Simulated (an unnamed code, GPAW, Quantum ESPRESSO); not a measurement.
# Monolayer T-TiI2: surface electronic structure, part 6 of 7

Aim: the bands that angle-resolved photoemission would see on monolayer T-TiI2, and the vacuum level. Spin–orbit coupling is left out of the bands unless a step names it.

unnamed code, Quantum ESPRESSO 7.5 and GPAW 26.7.0; DFT, LDA, plane-wave PAW, default files, scalar-relativistic (the session's first sound run).

So far, work function, upper face (eV): step 3 (relaxation, LDA) 3.72; step 4 (bands by layer, LDA) 3.72; step 5 (with PBEsol) 3.51; step 7 (Quantum ESPRESSO: planar potential) 3.74.

## (9) Quantum ESPRESSO: bands

Level of this step: DFT, LDA, plane waves, ultrasoft GBRV pseudopotentials, scalar-relativistic (Quantum ESPRESSO).

The bands are solved at chosen points on the fixed potential, and their plane-wave coefficients give each state's share by layer.

bands.in

```
&control
  calculation = 'bands'
  prefix = 'pes'
  outdir = './tmp'
  pseudo_dir = './pp'
  verbosity = 'high'
/
&system
  ibrav = 0
  nat = 3
  ntyp = 2
  ecutwfc = 40.0
  ecutrho = 200.0
  occupations = 'smearing'
  nbnd = 21
  smearing = 'fd'
  degauss = 0.00367
/
&electrons
  conv_thr = 1.8e-08
  mixing_beta = 0.3
  electron_maxstep = 120
  mixing_mode = 'local-TF'
  diago_full_acc = .true.
/
ATOMIC_SPECIES
I 126.9045 i_lda_v1.uspp.F.UPF
Ti 47.8670 ti_lda_v1.4.uspp.F.UPF
CELL_PARAMETERS angstrom
 3.860439905 -0.000000000 0.000000000
 -1.930219952 3.343239027 0.000000000
 0.000000000 0.000000000 18.526505785
ATOMIC_POSITIONS crystal
I 0.333333333 0.666666667 0.589723053
Ti -0.000000000 -0.000000000 0.500000000
I 0.666666667 0.333333333 0.410276947
K_POINTS crystal
48
 0.33333333 0.33333333 0.00000000 1
 0.31666667 0.31666667 0.00000000 1
 0.30000000 0.30000000 0.00000000 1
 0.28333333 0.28333333 0.00000000 1
 0.26666667 0.26666667 0.00000000 1
 0.25000000 0.25000000 0.00000000 1
 ! [... 40 more points ...]
 0.36666667 0.26666667 0.00000000 1
 0.35000000 0.30000000 0.00000000 1
```

The run is started by

```
$ OMP_NUM_THREADS=1 mpirun -n 4 pw.x -nk 4 -in bands.in > bands.out
```

Output:

```text
[banner, memory and clock lines left out]
Program PWSCF v.7.5 starts

          URL

     Atomic positions and unit cell read from directory:
     ./tmp/pes.save/

     Message from routine setup:
     using ibrav=0 with symmetry is DISCOURAGED, use correct ibrav instead

     G-vector sticks info

     bravais-lattice index     =            0
     lattice parameter (alat)  =       7.2952  a.u.
     unit-cell volume          =    1613.5943 (a.u.)^3
     number of atoms/cell      =            3
     number of atomic types    =            2
     number of electrons       =        26.00
     number of Kohn-Sham states=           21
     kinetic-energy cutoff     =      40.0000  Ry
     charge density cutoff     =     200.0000  Ry
     Exchange-correlation=  SLA  PZ   NOGX NOGC
                           (   1   1   0   0   0   0   0)

     celldm(1)=   7.295174  celldm(2)=   0.000000  celldm(3)=   0.000000
     celldm(4)=   0.000000  celldm(5)=   0.000000  celldm(6)=   0.000000

     crystal axes: (cart. coord. in units of alat)
               a(1) = (   1.000000  -0.000000   0.000000 )
               a(2) = (  -0.500000   0.866025   0.000000 )
               a(3) = (   0.000000   0.000000   4.799066 )

     reciprocal axes: (cart. coord. in units 2 pi/alat)
               b(1) = (  1.000000  0.577350 -0.000000 )
               b(2) = (  0.000000  1.154701 -0.000000 )
               b(3) = ( -0.000000 -0.000000  0.208374 )

     PseudoPot. # 1 for I  read from file:
     ./pp/i_lda_v1.uspp.F.UPF
     Pseudo is Ultrasoft + core correction, Zval =  7.0
     Generated by new atomic code, or converted to UPF format
     Using radial grid of  893 points,  6 beta functions with:
                l(1) =   0
                l(2) =   0
                l(3) =   1
                l(4) =   1
                l(5) =   2
                l(6) =   2
     Q(r) pseudized with  8 coefficients,  rinner =    1.500   1.500   1.500
                                                       1.500   1.500

     PseudoPot. # 2 for Ti read from file:
     ./pp/ti_lda_v1.4.uspp.F.UPF
     Pseudo is Ultrasoft + core correction, Zval = 12.0
     Generated by new atomic code, or converted to UPF format
     Using radial grid of  851 points,  6 beta functions with:
                l(1) =   0
                l(2) =   0
                l(3) =   1
                l(4) =   1
                l(5) =   2
                l(6) =   2
     Q(r) pseudized with  6 coefficients,  rinner =    1.000   1.000   1.000
                                                       1.000   1.000

     atomic species   valence    mass     pseudopotential
     I                 7.00   126.90450     I ( 1.00)
     Ti               12.00    47.86700     Ti( 1.00)

     12 Sym. Ops., with inversion, found

                                    s                        frac. trans.

      isym =  1     identity

 cryst.   s( 1) = (     1          0          0      )
                  (     0          1          0      )
                  (     0          0          1      )

 cart.    s( 1) = (  1.0000000 -0.0000000  0.0000000 )
                  (  0.0000000  1.0000000  0.0000000 )
                  (  0.0000000  0.0000000  1.0000000 )

      isym =  2     180 deg rotation - cart. axis [1,0,0]

 cryst.   s( 2) = (     1          0          0      )
                  (    -1         -1          0      )
                  (     0          0         -1      )

 cart.    s( 2) = (  1.0000000 -0.0000000  0.0000000 )
                  (  0.0000000 -1.0000000  0.0000000 )
                  (  0.0000000  0.0000000 -1.0000000 )

      isym =  3     120 deg rotation - cryst. axis [0,0,1]

 cryst.   s( 3) = (     0          1          0      )
                  (    -1         -1          0      )
                  (     0          0          1      )

 cart.    s( 3) = ( -0.5000000 -0.8660254  0.0000000 )
                  (  0.8660254 -0.5000000  0.0000000 )
                  (  0.0000000  0.0000000  1.0000000 )

      isym =  4     120 deg rotation - cryst. axis [0,0,-1]

 cryst.   s( 4) = (    -1         -1          0      )
                  (     1          0          0      )
                  (     0          0          1      )

 cart.    s( 4) = ( -0.5000000  0.8660254  0.0000000 )
                  ( -0.8660254 -0.5000000  0.0000000 )
                  (  0.0000000  0.0000000  1.0000000 )

      isym =  5     180 deg rotation - cryst. axis [0,1,0]

 cryst.   s( 5) = (    -1         -1          0      )
[...]
cart.    s( 5) = ( -0.5000000 -0.8660254  0.0000000 )
[...]
isym =  6     180 deg rotation - cryst. axis [1,1,0]

 cryst.   s( 6) = (     0          1          0      )
[...]
cart.    s( 6) = ( -0.5000000  0.8660254  0.0000000 )
[...]
isym =  7     inversion

 cryst.   s( 7) = (    -1          0          0      )
[...]
cart.    s( 7) = ( -1.0000000  0.0000000  0.0000000 )
[...]
isym =  8     inv. 180 deg rotation - cart. axis [1,0,0]

 cryst.   s( 8) = (    -1          0          0      )
[...]
cart.    s( 8) = ( -1.0000000  0.0000000  0.0000000 )
[...]
isym =  9     inv. 120 deg rotation - cryst. axis [0,0,1]

 cryst.   s( 9) = (     0         -1          0      )
[...]
cart.    s( 9) = (  0.5000000  0.8660254  0.0000000 )
[...]
isym = 10     inv. 120 deg rotation - cryst. axis [0,0,-1]

 cryst.   s(10) = (     1          1          0      )
[...]
cart.    s(10) = (  0.5000000 -0.8660254  0.0000000 )
[...]
isym = 11     inv. 180 deg rotation - cryst. axis [0,1,0]

 cryst.   s(11) = (     1          1          0      )
                  (     0         -1          0      )
                  (     0          0          1      )

 cart.    s(11) = (  0.5000000  0.8660254  0.0000000 )
                  (  0.8660254 -0.5000000  0.0000000 )
                  (  0.0000000  0.0000000  1.0000000 )

      isym = 12     inv. 180 deg rotation - cryst. axis [1,1,0]

 cryst.   s(12) = (     0         -1          0      )
                  (    -1          0          0      )
                  (     0          0          1      )

 cart.    s(12) = (  0.5000000 -0.8660254  0.0000000 )
                  ( -0.8660254 -0.5000000  0.0000000 )
                  (  0.0000000  0.0000000  1.0000000 )

   Cartesian axes

     site n.     atom                  positions (alat units)
         1        I      tau(   1) = (  -0.0000000   0.5773503   2.8301198  )
[...]
k(   11) = (   0.1666667   0.2886751   0.0000000), wk =   0.0416667
        k(   12) = (   0.1500000   0.2598076   0.0000000), wk =   0.0416667
        k(   13) = (   0.1333333   0.2309401   0.0000000), wk =   0.0416667
        k(   14) = (   0.1166667   0.2020726   0.0000000), wk =   0.0416667
        k(   15) = (   0.1000000   0.1732051   0.0000000), wk =   0.0416667
        k(   16) = (   0.0833333   0.1443376   0.0000000), wk =   0.0416667
[...]
cryst. coord.
[...]
k(   41) = (   0.4666667   0.0666667   0.0000000), wk =   0.0416667
        k(   42) = (   0.4500000   0.1000000   0.0000000), wk =   0.0416667
        k(   43) = (   0.4333333   0.1333333   0.0000000), wk =   0.0416667
        k(   44) = (   0.4166667   0.1666667   0.0000000), wk =   0.0416667
        k(   45) = (   0.4000000   0.2000000   0.0000000), wk =   0.0416667
        k(   46) = (   0.3833333   0.2333333   0.0000000), wk =   0.0416667
        k(   47) = (   0.3666667   0.2666667   0.0000000), wk =   0.0416667
        k(   48) = (   0.3500000   0.3000000   0.0000000), wk =   0.0416667

     Dense  grid:    77257 G-vectors     FFT dimensions: (  36,  36, 160)

     Smooth grid:    55203 G-vectors     FFT dimensions: (  30,  30, 144)

     Check: negative core charge=   -0.000003

     The potential is recalculated from file :
     ./tmp/pes.save/charge-density

     negative rho (up, down):  3.147E-03 0.000E+00
     Starting wfcs are   18 randomized atomic wfcs +    3 random wfcs

     Band Structure Calculation
     Davidson diagonalization with overlap

     Computing kpt #:     1  of    12 on this pool

     Computing kpt #:     2  of    12 on this pool

     Computing kpt #:     3  of    12 on this pool

     Computing kpt #:     4  of    12 on this pool

     Computing kpt #:     5  of    12 on this pool

     Computing kpt #:     6  of    12 on this pool

     Computing kpt #:     7  of    12 on this pool

     Computing kpt #:     8  of    12 on this pool

     Computing kpt #:     9  of    12 on this pool

     Computing kpt #:    10  of    12 on this pool

     Computing kpt #:    11  of    12 on this pool

     Computing kpt #:    12  of    12 on this pool

     ethr =  6.92E-11,  avg # of iterations = 49.1

     End of band structure calculation

          k = 0.3333 0.5774 0.0000 (  6864 PWs)   bands (ev):

   -56.4070 -33.0697 -33.0697 -32.9284 -13.4257 -13.4257  -5.1753  -4.9592
    -4.9592  -4.1533  -3.5272  -3.5272   0.9309   1.0820   1.0820   2.0976
     2.0976   4.4252   5.3876   5.3876   6.3834

          k = 0.3167 0.5485 0.0000 (  6879 PWs)   bands (ev):

   -56.4070 -33.0717 -33.0676 -32.9284 -13.4362 -13.4225  -5.2418  -4.9761
    -4.8628  -4.1280  -3.5603  -3.4970   0.9010   1.0341   1.1515   2.0047
     2.1996   4.4299   5.3024   5.4190   6.4593

          k = 0.3000 0.5196 0.0000 (  6885 PWs)   bands (ev):

   -56.4070 -33.0732 -33.0654 -32.9285 -13.4579 -13.4243  -5.3249  -5.0048
    -4.7022  -4.0598  -3.6093  -3.4563   0.8529   0.9840   1.2231   1.9244
     2.3055   4.4490   5.1483   5.4593   6.6347

          k = 0.2833 0.4907 0.0000 (  6879 PWs)   bands (ev):

   -56.4071 -33.0742 -33.0632 -32.9288 -13.4917 -13.4317  -5.3740  -5.0309
    -4.5299  -3.9617  -3.6734  -3.4045   0.8047   0.9334   1.2748   1.8630
     2.4028   4.4868   4.9900   5.5016   6.6592

          k = 0.2667 0.4619 0.0000 (  6891 PWs)   bands (ev):

   -56.4072 -33.0746 -33.0610 -32.9292 -13.5377 -13.4452  -5.3823  -5.0435
    -4.3582  -3.8438  -3.7480  -3.3411   0.7576   0.8832   1.3058   1.8214
     2.4778   4.5445   4.8613   5.5342   6.3793

          k = 0.2500 0.4330 0.0000 (  6889 PWs)   bands (ev):

   -56.4073 -33.0745 -33.0589 -32.9296 -13.5956 -13.4648  -5.3496  -5.0362
    -4.2030  -3.8185  -3.7129  -3.2665   0.7103   0.8343   1.3239   1.7931
     2.5174   4.6207   4.7785   5.5290   6.1496

          k = 0.2333 0.4041 0.0000 (  6895 PWs)   bands (ev):

   -56.4075 -33.0737 -33.0569 -32.9302 -13.6641 -13.4902  -5.2793  -5.0057
    -4.1137  -3.8337  -3.5734  -3.1814   0.6623   0.7879   1.3388   1.7691
     2.5129   4.7098   4.7446   5.4460   6.0029

          k = 0.2167 0.3753 0.0000 (  6889 PWs)   bands (ev):

   -56.4077 -33.0724 -33.0549 -32.9309 -13.7414 -13.5209  -5.1797  -4.9508
    -4.1366  -3.7412  -3.4280  -3.0877   0.6153   0.7452   1.3546   1.7447
     2.4643   4.7470   4.7914   5.3069   5.9017

          k = 0.2000 0.3464 0.0000 (  6895 PWs)   bands (ev):

[...]
2.3793   4.7588   4.7960   5.2285   5.7633

          k = 0.1833 0.3175 0.0000 (  6903 PWs)   bands (ev):

[...]
2.2702   4.6682   4.7479   5.2899   5.5812

          k = 0.1667 0.2887 0.0000 (  6907 PWs)   bands (ev):

[...]
2.1499   4.4861   4.6942   5.3643   5.4374

          k = 0.1500 0.2598 0.0000 (  6915 PWs)   bands (ev):

[...]
2.0313   4.2973   4.6003   5.1783   5.5695

          k = 0.1333 0.2309 0.0000 (  6921 PWs)   bands (ev):

[...]
1.9276   4.1141   4.4828   4.9870   5.7120

          k = 0.1167 0.2021 0.0000 (  6901 PWs)   bands (ev):

[...]
1.9263   3.9392   4.3577   4.8028   5.6396

          k = 0.1000 0.1732 0.0000 (  6897 PWs)   bands (ev):

[...]
2.0046   3.7722   4.2361   4.6275   5.3344

          k = 0.0833 0.1443 0.0000 (  6915 PWs)   bands (ev):

[...]
2.0793   3.6118   4.1251   4.4638   5.0247

[...]
k = 0.4667 0.3464 0.0000 (  6900 PWs)   bands (ev):

[...]
2.5960   3.6592   4.0155   5.1396   5.9224

          k = 0.4500 0.3753 0.0000 (  6886 PWs)   bands (ev):

[...]
2.5764   3.7989   4.2074   5.3612   5.9477

          k = 0.4333 0.4041 0.0000 (  6872 PWs)   bands (ev):

[...]
2.5458   3.9659   4.4110   5.6657   5.8893

          k = 0.4167 0.4330 0.0000 (  6880 PWs)   bands (ev):

[...]
2.5024   4.1333   4.6144   5.7335   6.0268

          k = 0.4000 0.4619 0.0000 (  6894 PWs)   bands (ev):

   -56.4071 -33.0773 -33.0599 -32.9288 -13.4692 -13.4601  -5.6334  -5.0971
    -4.1982  -3.8105  -3.5673  -3.5008   0.4797   1.1997   1.2635   1.9288
     2.4449   4.2738   4.8162   5.5729   6.3948

          k = 0.3833 0.4907 0.0000 (  6898 PWs)   bands (ev):

   -56.4071 -33.0756 -33.0624 -32.9287 -13.4558 -13.4442  -5.5171  -5.0442
    -4.4413  -3.9404  -3.5667  -3.5017   0.6254   1.1859   1.2013   1.9199
     2.3731   4.3682   5.0146   5.4545   6.6766

          k = 0.3667 0.5196 0.0000 (  6884 PWs)   bands (ev):

   -56.4070 -33.0738 -33.0650 -32.9285 -13.4434 -13.4317  -5.3886  -4.9972
    -4.6686  -4.0511  -3.5608  -3.5019   0.7612   1.1379   1.1610   1.9485
     2.2884   4.4138   5.2000   5.3906   6.6432

          k = 0.3500 0.5485 0.0000 (  6866 PWs)   bands (ev):

   -56.4070 -33.0718 -33.0675 -32.9284 -13.4330 -13.4249  -5.2565  -4.9660
    -4.8612  -4.1267  -3.5481  -3.5088   0.8773   1.0839   1.1254   2.0105
     2.1946   4.4255   5.3437   5.3736   6.4633

     XML data file, pseudopotentials, collected wavefunctions

```

A(k,E), total over k along the path and E. Zero: Fermi level.

Values in eV⁻¹, 12 rows by 16 columns, each cell a mean:
```
2.04 1.53 1.52 1.96 2.03 2.02 1.92 1.98 1.93 1.97 2.03 1.53 1.29 1.48 1.67 2.05
2.76 2.29 1.85 1.68 1.55 0.96 0.54 0.69 1.58 2.17 2.10 2.00 1.95 2.02 2.23 2.70
0.75 1.26 1.76 1.97 2.12 2.64 2.95 2.84 2.09 1.21 0.63 0.40 0.35 0.73 1.17 0.81
0.12 0.13 0.16 0.20 0.23 0.28 0.35 0.32 0.29 0.47 0.84 0.99 1.01 0.66 0.18 0.12
0.07 0.08 0.09 0.11 0.16 0.33 0.94 0.56 0.22 0.15 0.14 0.14 0.14 0.11 0.08 0.07
0.09 0.10 0.13 0.25 0.87 1.73 1.58 1.84 1.30 0.73 0.28 0.19 0.17 0.13 0.10 0.09
0.27 0.38 1.02 2.07 2.49 2.39 2.28 2.18 2.62 2.29 2.28 1.66 1.41 0.78 0.31 0.27
2.25 2.64 2.44 1.72 1.60 1.44 1.20 1.39 1.37 1.41 1.24 2.23 2.90 3.50 3.03 2.27
1.67 1.77 1.53 1.74 1.05 0.29 0.16 0.20 0.68 1.46 1.40 0.87 0.45 0.51 1.46 1.69
2.70 2.01 1.95 1.38 1.07 0.86 0.66 0.76 0.99 1.24 1.81 1.30 1.10 1.14 1.47 2.64
0.30 0.37 0.21 0.13 0.16 0.34 0.53 0.44 0.22 0.14 0.27 0.99 1.16 1.14 0.90 0.33
0.08 0.07 0.06 0.05 0.05 0.05 0.06 0.05 0.05 0.05 0.06 0.10 0.15 0.13 0.09 0.08
```
Columns: k along the path (Å⁻¹) from 0 to 2.57; rows upwards: E (eV) from -7.7 to 1.71.

Peaks of A(k,E) at the labelled points: for each region the eleven nearest the zero at most, each over 6 % of that point's highest, and the highest may be left out; weight and spread sum the levels within three half widths or 0.3 eV, so near peaks share levels. Peaks of the spectral function, the first 40 of 52 rows:

```
point  weight on  E (eV)  A (1/eV)  weight near the peak  rms spread of levels (eV)
    K      total   -5.62     5.072                     3                      0.102
    K      total    -4.8     2.542                     1                          0
    K      total   -4.16     4.419                     2                          0
    K      total    0.42     5.475                     3                      0.071
    K      total    1.46     4.383                     2                          0
    K        top   -5.62     1.506                 0.898                      0.103
    K        top    -4.8     0.913                 0.375                          0
    K        top   -4.16     1.226                  0.55                          0
    K        top    0.44     0.395                   0.2                      0.062
    K        top    1.46     0.583                 0.269                          0
    K     middle    -5.6     0.636                  0.35                      0.092
    K     middle   -4.16     0.871                 0.404                          0
    K     middle    0.42     3.498                 1.911                       0.07
    K     middle    1.46     2.198                 0.997                          0
    Γ      total   -6.16     2.158                     1                          0
    Γ      total   -3.68      6.36                     3                      0.015
    Γ      total   -2.22     4.359                     2                          0
    Γ      total   -0.18     5.708                     3                      0.058
    Γ      total    1.62     4.419                     2                          0
    Γ        top   -6.16     0.541                  0.25                          0
    Γ        top   -3.68     1.627                 0.768                      0.015
    Γ        top   -2.22     1.554                 0.721                          0
    Γ        top   -0.12     0.472                 0.242                      0.059
    Γ        top    1.62     1.016                 0.458                          0
    Γ     middle   -6.16     0.661                 0.308                          0
    Γ     middle   -3.68     1.204                 0.566                      0.012
    Γ     middle   -0.18     2.954                 1.508                       0.05
    Γ     middle    1.62     1.852                 0.858                          0
    M      total   -5.92     2.276                     1                          0
    M      total   -4.22      3.95                     3                      0.172
    M      total   -3.94     3.185                     4                      0.306
    M      total   -3.54     2.611                     2                      0.194
    M      total   -0.88     2.202                     1                          0
    M      total    0.62     2.914                     2                      0.115
    M      total     0.8     2.933                     2                      0.115
    M      total    1.74       2.9                     2                      0.122
    M        top   -6.62     0.668                 0.296                          0
    M        top   -5.92     0.752                 0.334                          0
    M        top   -4.22     1.117                 0.848                      0.172
    M        top   -3.92     0.929                 1.174                       0.31
```

Levels are drawn here with a half width of 0.15 eV, so heights of A(k,E) don't compare between steps with other widths.

[end of part 6 of 7]

[Logs are printed without paths, hosts, clocks, repeated set-up lines and the standing remarks that a program may print on its own settings, such as how far it seeks lower states.]

[Hosts, paths, dates, database ids (printed as entryN), source tags and the programs' standing remarks are cut or masked in the printed files.]

[Maps of the electrostatic potential energy from the unnamed code leave out the sawtooth potential of an applied field or a dipole correction, so their vacuum need not be flat; work functions include it.]
